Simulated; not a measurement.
**RbZnCl3 (model structure): optical spectrum from first principles**

Wanted: where RbZnCl3 (model structure) starts to absorb, how strongly, and its refractive index. The cell was made here by substitution or stacking, whether or not such a phase is known. It was built so: All Cd replaced by Zn and Cs replaced by Rb in the Pm-3m structure of CsCdCl3.

Program: an electronic-structure code. Level of theory: DFT, PBE, plane-wave PAW, default files, scalar-relativistic, independent-particle optical response without local fields. Results are calculated unless marked as measured.

Report form: the programs' logs are mostly left out.

### Step 1. The structure

The structure is cubic, space group Pm-3m (No. 221). Conventional cell: a = 4.890 Å, b = 4.890 Å, c = 4.890 Å, α = 90.00°, β = 90.00°, γ = 90.00°. Nearest to Rb lie 12 Cl at 3.46 Å. Nearest to Zn lie 6 Cl at 2.44 Å. Cl has 2 Zn at 2.44 Å and 4 Rb at 3.46 Å nearest. All Cd replaced by Zn and Cs replaced by Rb in the Pm-3m structure of CsCdCl3. Farther neighbours and most contacts between anions are not listed.

### Step 2. Relaxation

The structure was built or cut out here, so it is relaxed before any spectrum is computed.

This step: DFT, PBE, plane-wave PAW, default files, scalar-relativistic, relaxation.

Contents of input.yaml:

```yaml
crystal:
  lattice:
    - [4.88979827, 0.0, 0.0]
    - [0.0, 4.88979827, 0.0]
    - [0.0, 0.0, 4.88979827]
  atoms:
    - { symbol: Rb, position: [0.0, 0.0, 0.0] }
    - { symbol: Zn, position: [0.5, 0.5, 0.5] }
    - { symbol: Cl, position: [0.5, 0.5, 0.0] }
    - { symbol: Cl, position: [0.5, 0.0, 0.5] }
    - { symbol: Cl, position: [0.0, 0.5, 0.5] }
kpoints:
  mp_grid: { grid: [5, 5, 5] }
scf:
  occupations: { method: fermi_dirac, width: 0.05 }
hamiltonian:
  xc: pbe
  pseudopotentials: { kind: paw }
output:
  forces: true
  stress: true
relax:
  f_tol: 0.02
  max_steps: 50
  cell: {}
```

Started as:

```console
$ dft run input.yaml --threads 4 --pin off --max-ram 8192MiB --backend cpu --events-out ev --progress --plain --runs-dir out
```

Wall time 2.4 s (4 threads of Intel Xeon Platinum 8488C (Sapphire Rapids), shared host); peak memory 0.5 GiB.

Step by step:

```csv
step,energy less that of the first step (eV),largest force component (eV/Å),pressure (GPa),volume (Å³)
1,0.0000,0.0000,2.98,116.92
2,-0.0639,0.0000,1.02,122.22
3,-0.0738,0.0000,0.12,125.18
4,-0.0739,0.0000,0.01,125.57
5*,-0.0753,0.0000,0.01,125.57
```

Relaxation steps marked * repeat the geometry before them on a plane-wave basis chosen anew for their cell, so energy and pressure can jump there.

The run keeps the 48 symmetry operations that it works with, so distortions that break them were not tested.

```csv
"conventional cell, symmetrised",before,after,change
a (Å),4.890,5.008,+2.4 %
b (Å),4.890,5.008,+2.4 %
c (Å),4.890,5.008,+2.4 %
volume (Å³/atom),23.38,25.11,+7.4 %
```

The relaxed structure:

```xyz
5
Lattice="5.0077 0.0000 0.0000 0.0000 5.0077 0.0000 0.0000 0.0000 5.0077" Properties=species:S:1:pos:R:3 pbc="T T T"
Rb    0.0000    0.0000    0.0000
Zn    2.5038    2.5038    2.5038
Cl    2.5038    2.5038    0.0000
Cl    2.5038    0.0000    2.5038
Cl    0.0000    2.5038    2.5038
```

The relaxation ends with a pressure of 0.01 GPa.

### Step 3. Ground state and bands

The self-consistent density comes first; it also tells whether there is a gap, which decides the occupations and the need for a Drude term.

This step: DFT, PBE, plane-wave PAW, default files, scalar-relativistic, ground state.

Contents of input.yaml:

```yaml
crystal:
  lattice:
    - [5.0076526039, 0.0, 0.0]
    - [0.0, 5.0076526039, 0.0]
    - [0.0, 0.0, 5.0076526039]
  atoms:
    - { symbol: Rb, position: [0.0, 0.0, 0.0] }
    - { symbol: Zn, position: [0.5, 0.5, 0.5] }
    - { symbol: Cl, position: [0.5, 0.5, 0.0] }
    - { symbol: Cl, position: [0.5, 0.0, 0.5] }
    - { symbol: Cl, position: [0.0, 0.5, 0.5] }
kpoints:
  mp_grid: { grid: [5, 5, 5] }
  band_path:
    path:
      - [[0.0, 0.0, 0.0], [0.0, 0.5, 0.0], [0.5, 0.5, 0.0], [0.0, 0.0, 0.0], [0.5, 0.5, 0.5], [0.0, 0.5, 0.0]]
      - [[0.5, 0.5, 0.0], [0.5, 0.5, 0.5]]
    npoints: 10
scf:
  occupations: { method: fermi_dirac, width: 0.05 }
  n_extra_bands: 9
hamiltonian:
  xc: pbe
  pseudopotentials: { kind: paw }
output:
  forces: true
  stress: true
  populations: true
  write_bands: true
  write_density: true
  write_potential: true
  elf: true
  volumetric_format: npy
```

It took 1.5 s on 4 threads; peak memory 0.51 GiB; 5.4 s of CPU time.

Read-outs, printed or worked out from the files:

* free energy: -9831.9926 eV
* Fermi energy: 3.662 eV
* gap by band count: 1.471 eV
* electrons: 42
* symmetry operations: 48
* pressure: 0.005349 GPa
* volume: 125.6 Å³
* gap on the path: 1.393 eV
* least direct gap on the path: 1.809 eV

There is a gap, 1.39 eV on the path, so no carriers' term is needed. The cell is left with a pressure of 0.0 GPa after its relaxation.

The electronic bands at the labelled points (eV, zero at the Fermi level; v1 is the highest filled band, c1 the lowest empty one):

```csv
point,v4,v3,v2,v1,c1,c2,c3,c4
Γ,-1.48,-1.17,-1.17,-1.17,0.64,5.08,6.20,6.20
halfway,-1.57,-1.57,-1.28,-1.28,1.90,5.85,6.71,6.84
X,-1.67,-1.67,-1.37,-1.37,3.44,6.87,7.45,7.62
halfway,-1.72,-1.56,-1.23,-1.08,3.97,7.01,7.47,7.85
M,-1.78,-1.78,-0.90,-0.78,5.26,6.57,6.57,8.16
halfway,-1.64,-1.42,-1.39,-1.03,2.65,6.43,7.14,7.30
Γ,-1.48,-1.17,-1.17,-1.17,0.64,5.08,6.20,6.20
halfway,-1.98,-1.14,-1.04,-1.04,3.17,6.63,7.34,7.34
R,-0.89,-0.76,-0.76,-0.76,5.49,5.49,5.49,6.46
halfway,-1.40,-1.21,-1.09,-1.02,4.33,6.47,7.24,7.47
X,-1.67,-1.67,-1.37,-1.37,3.44,6.87,7.45,7.62
jump to M,-1.78,-1.78,-0.90,-0.78,5.26,6.57,6.57,8.16
halfway,-1.13,-1.13,-0.90,-0.77,5.43,6.00,6.00,7.09
R,-0.89,-0.76,-0.76,-0.76,5.49,5.49,5.49,6.46
```

Electrostatic potential energy in the ac plane at fractional y = 0.500, with atoms of Zn and Cl within 0.2 Å of it. With pseudopotentials it is smooth inside the atoms' cores, unlike the true potential.

Ten even steps from '0' (-46 eV) to '9' (9 eV), each cell a mean:
```
99998400169999
99999743589999
99999988899999
99999988899999
67999765689986
13798522368851
00587310258830
01687411268840
35898643579974
89999877899998
99999988999999
99999865799999
99999510379999
99998300169999
```
Atoms in or near the plane, at fractional coordinates: Zn at (0.50, 0.50), Cl at (0.50, 0.00), Cl at (0.00, 0.50).

Valence density in the ac plane at fractional y = 0.500, with atoms of Zn and Cl within 0.2 Å of it. It is the smooth field of the valence electrons, not physical close to the nuclei.

Ten steps, logarithmic in the rise over the least value, from '_' (0 e/Å³) to '@' (33 e/Å³), each cell a mean:
```
________::--------::..______
________..::------::________
__________..::::....________
....________......________..
--::..____..::::..____..::::
----::....::++**==......----
..----....==%%@@**::..::----
----::....--##%%++::..::----
----::..__..--==::..__..::--
::....______......______..::
__________........__________
________..::::--::..________
________..--------::..______
________::----..----..______
```
Atoms in or near the plane, at fractional coordinates: Zn at (0.50, 0.50), Cl at (0.50, 0.00), Cl at (0.00, 0.50).

### Step 4. Spectrum

With the density converged, the vertical transitions are summed over the zone.

This step: DFT, PBE, plane-wave PAW, default files, scalar-relativistic, independent-particle optical response without local fields.

input.yaml, the sections that differ from step 3:

```yaml
kpoints:
  mp_grid: { grid: [5, 5, 5] }
scf:
  occupations: { method: fixed }
output:
  optics:
    e_range: [0, 22]
    de: 0.05
    sigma: 0.15
    nscf_kmesh: { grid: [6, 6, 6] }
    bands: { spectra_wanted_up_to: 22 }
# crystal, hamiltonian: as in step 3
```

Run time: 15 s. Hardware: 4 threads; peak memory 1.1 GiB; 56 s of CPU time.

Numbers from this step:

* electronic dielectric constant ε∞, mean over x, y and z (by symmetry where fewer were run): 3.886
* absorption onset, first axis (α over 10⁴ cm⁻¹, or the direct gap if that lies higher): 1.844 eV
* main peak of Im epsilon, first axis: 9.335 eV
* photocurrent from vertical transitions in a film 500 nm thick on a perfect mirror (two passes), AM1.5G, no front reflection, all carriers collected: 17.81 mA/cm²
* least direct gap on the mesh: 1.809 eV
* bands summed: 86
* spectra valid up to: 32.00 eV
* program's estimate of the k-sum error in Im epsilon: 0.04 %
* electrons in the f-sum: 28.85

The Im ε, any direction by photon energy; read off at these points:

```csv
photon energy (eV),"Im ε, any direction"
1.50,3.7e-4
2.00,0.475
2.50,0.691
3.00,0.732
3.50,0.770
4.00,0.840
4.50,1.22
5.00,2.30
5.50,2.82
6.00,2.46
6.50,2.27
7.00,2.42
7.50,2.73
8.00,3.52
8.50,4.23
9.00,4.19
9.35,5.04
9.50,4.53
10.00,3.57
10.50,2.79
11.00,2.75
11.50,2.55
11.90,3.69
12.00,3.68
12.50,2.31
13.00,1.96
13.50,1.52
14.00,1.26
14.50,1.50
15.00,1.35
15.50,1.33
16.00,1.70
16.50,2.01
17.00,1.89
17.50,2.14
18.00,1.54
18.50,1.64
19.00,0.979
19.50,0.867
20.00,1.04
20.50,0.581
21.00,0.512
21.50,0.401
22.00,0.457
```

Re ε, any direction against photon energy:

```csv
photon energy (eV),"Re ε, any direction"
0,3.89
1,3.99
2,4.49
3,4.18
4,4.46
5,4.86
6,3.35
7,3.58
8,3.72
9,2.52
10,0.858
11,0.732
12,0.412
13,-0.165
14,0.381
15,0.474
16,0.951
17,0.306
18,0.0738
19,-0.618
20,-0.306
21,-0.130
22,0.0517
```

The reflectivity at normal incidence, any direction has structure finer than the step of the table below, so its rows give means over 0.5 eV, whole bins alone (the curve runs from 0 to 22 eV). Peaks (eV: height): 5.20: 17.1, 9.45: 26.8, 12.30: 29.2, 17.70: 24.6, 19.00: 35.0, 20.45: 34.8.

The reflectivity at normal incidence, any direction by photon energy; means over each step:

```csv
photon energy (eV),"reflectivity at normal incidence, any direction (%)"
0.5,10.8
1.0,11.1
1.5,11.8
2.0,12.9
2.5,12.4
3.0,12.2
3.5,12.5
4.0,13.3
4.5,15.4
5.0,16.9
5.5,16.6
6.0,14.3
6.5,14.0
7.0,14.5
7.5,16.1
8.0,18.5
8.5,20.4
9.0,21.4
9.5,25.2
10.0,21.6
10.5,18.4
11.0,17.1
11.5,15.1
12.0,24.3
12.5,26.3
13.0,21.6
13.5,19.3
14.0,12.0
14.5,11.2
15.0,10.2
15.5,7.98
16.0,10.00
16.5,14.1
17.0,15.9
17.5,21.2
18.0,19.2
18.5,24.9
19.0,33.0
19.5,20.7
20.0,25.2
20.5,33.0
21.0,26.5
21.5,22.8
```

The loss function −Im 1/ε at q → 0, any direction has structure finer than the step of the table below, so its rows give means over 0.5 eV, whole bins alone (the curve runs from 0 to 22 eV). Peaks (eV: height): 13.80: 0.766, 19.35: 1.22, 21.60: 2.58.

Table of loss function −Im 1/ε at q → 0, any direction by energy loss; means over each step:

```csv
energy loss (eV),"loss function −Im 1/ε at q → 0, any direction"
1.0,0
1.5,5.7e-4
2.0,0.0214
2.5,0.0371
3.0,0.0405
3.5,0.0412
4.0,0.0407
4.5,0.0474
5.0,0.0792
5.5,0.116
6.0,0.140
6.5,0.124
7.0,0.127
7.5,0.120
8.0,0.133
8.5,0.159
9.0,0.172
9.5,0.221
10.0,0.280
10.5,0.335
11.0,0.350
11.5,0.304
12.0,0.270
12.5,0.408
13.0,0.511
13.5,0.657
14.0,0.716
14.5,0.613
15.0,0.650
15.5,0.540
16.0,0.445
16.5,0.448
17.0,0.497
17.5,0.491
18.0,0.627
18.5,0.572
19.0,0.774
19.5,1.12
20.0,0.901
20.5,1.31
21.0,1.87
21.5,2.39
```

Table of refractive index n and extinction k by photon energy:

```csv
photon energy (eV),n,k
0,1.97,0
1,2.00,0
2,2.12,0.112
3,2.05,0.178
4,2.12,0.198
5,2.26,0.508
6,1.94,0.635
7,1.99,0.609
8,2.10,0.836
9,1.93,1.09
10,1.50,1.19
11,1.34,1.03
12,1.43,1.28
13,0.950,1.03
14,0.922,0.686
15,0.975,0.690
16,1.20,0.706
17,1.05,0.895
18,0.900,0.858
19,0.519,0.942
20,0.623,0.834
21,0.446,0.574
22,0.506,0.452
```

At chosen wavelengths:

```csv
wavelength (nm),n,k,R (%),1/α
1550,1.99,0.000,10.9,over 1 mm
1064,2.01,0.000,11.2,over 1 mm
800,2.05,0.000,11.9,164 µm
633,2.13,0.099,13.1,510 nm
532,2.08,0.159,12.5,267 nm
450,2.05,0.174,12.2,206 nm
405,2.05,0.179,12.2,180 nm
```

Rows near the edge hang on the gap, which this functional as a rule makes too small, and phonon-assisted absorption is left out.

A film 1 µm thick would pass 4 % of daylight and look red, dark in transmission (x = 0.538, y = 0.382). A larger true gap would move the edge to shorter wavelengths and change the colour.

The f-sum over the summed bands holds 28.8 of the cell's 42 electrons outside the frozen cores, 8 of which lie in bands more than 12 eV below the Fermi level, whose transitions come at higher energies. Up to 22 eV the strength has a mean oscillator energy of 9.9 eV, close to the main peak.

### Step 5. Static response with local fields

A static field by perturbation theory: the induced potential is included, and the Born charges come with it.

This step: DFT, PBE, plane-wave PAW, default files, scalar-relativistic, static field response by perturbation theory with local fields.

input.yaml, as its differences from that of step 4:

```diff
@@ -18,8 +18,2 @@
   pseudopotentials: { kind: paw }
-output:
-  optics:
-    e_range: [0, 22]
-    de: 0.05
-    sigma: 0.15
-    nscf_kmesh: { grid: [6, 6, 6] }
-    bands: { spectra_wanted_up_to: 22 }
+dielectric: {}
```

It took 12 s on 4 threads; peak memory 0.68 GiB; 40 s of CPU time.

Read-outs, printed or worked out from the files:

- electronic dielectric constant ε∞, mean over x, y and z (by symmetry where fewer were run): 3.625

ε∞ with local fields:

```
3.63 0.00 0.00
0.00 3.63 0.00
0.00 0.00 3.63
```

Diagonal elements. Born, by row:

```csv
atom,Z*xx (e),Z*yy (e),Z*zz (e)
Rb1,1.281,1.281,1.281
Zn2,2.906,2.906,2.906
Cl3,-0.831,-0.831,-2.525
Cl4,-0.831,-2.525,-0.831
Cl5,-2.525,-0.831,-0.831
```

Mean Born charges are Rb +1.28, Zn +2.91 and Cl -1.40, against formal valences of +1, +2 and -1. That of Zn exceeds its valence by 45 %, the mark of charge moving along hybridised bonds as the atoms shift.

### Step 6. Outcome

```json
{"gap on the path": "1.39 eV", "least direct gap on the path": "1.81 eV", "electronic dielectric constant ε∞, mean over x, y and z (by symmetry where fewer were run) (independent particles)": "3.89", "absorption onset, first axis (α over 10⁴ cm⁻¹, or the direct gap if that lies higher)": "1.84 eV", "main peak of Im epsilon, first axis": "9.34 eV", "photocurrent from vertical transitions in a film 500 nm thick on a perfect mirror (two passes), AM1.5G, no front reflection, all carriers collected": "17.8 mA/cm²", "electronic dielectric constant ε∞, mean over x, y and z (by symmetry where fewer were run) (static response with local fields)": "3.63"}
```

What this shows: At this level (PBE, independent particles) RbZnCl3 has ε∞ = 3.89 (3.63 with local fields) and n = 1.99 at 1550 nm; absorption sets in near 1.8 eV, and Im ε peaks at 9.3 eV. The cell grew by 7.4 % in volume. The gap is indirect (1.39 eV), so absorption without phonons can begin only at the direct gap of 1.81 eV. The absorption coefficient passes 10⁴ cm⁻¹ at 1.84 eV, inside the visible range. Distinct maxima of Im ε, read by a parabola through the highest points, lie at 5.57 eV (2.8), 8.46 eV (4.3), 9.34 eV (5.0) and 11.92 eV (3.7). The f-sum over the summed bands holds 28.8 of the cell's 42 electrons outside the frozen cores, 8 of which lie in bands more than 12 eV below the Fermi level, whose transitions come at higher energies. Up to 22 eV the strength has a mean oscillator energy of 9.9 eV, close to the main peak. A film 1 µm thick would pass 4 % of daylight and look red, dark in transmission (x = 0.538, y = 0.382). A larger true gap would move the edge to shorter wavelengths and change the colour. With local fields and the functional's kernel the static response is 3.63 against 3.89 for independent particles (-7 %). In the base spectrum excitons and phonon-assisted transitions are missing, and so are local fields; PBE gaps are as a rule too small, which pulls the onset down and ε∞ up. In the base run ε includes the program's bounded estimate of what the bands above those summed add.

[Logs are printed without paths, hosts, clocks, repeated set-up lines and the standing remarks that a program may print on its own settings, such as how far it seeks lower states.]

[Hosts, paths, dates, database ids (printed as entryN), source tags and the programs' standing remarks are cut or masked in the printed files.]
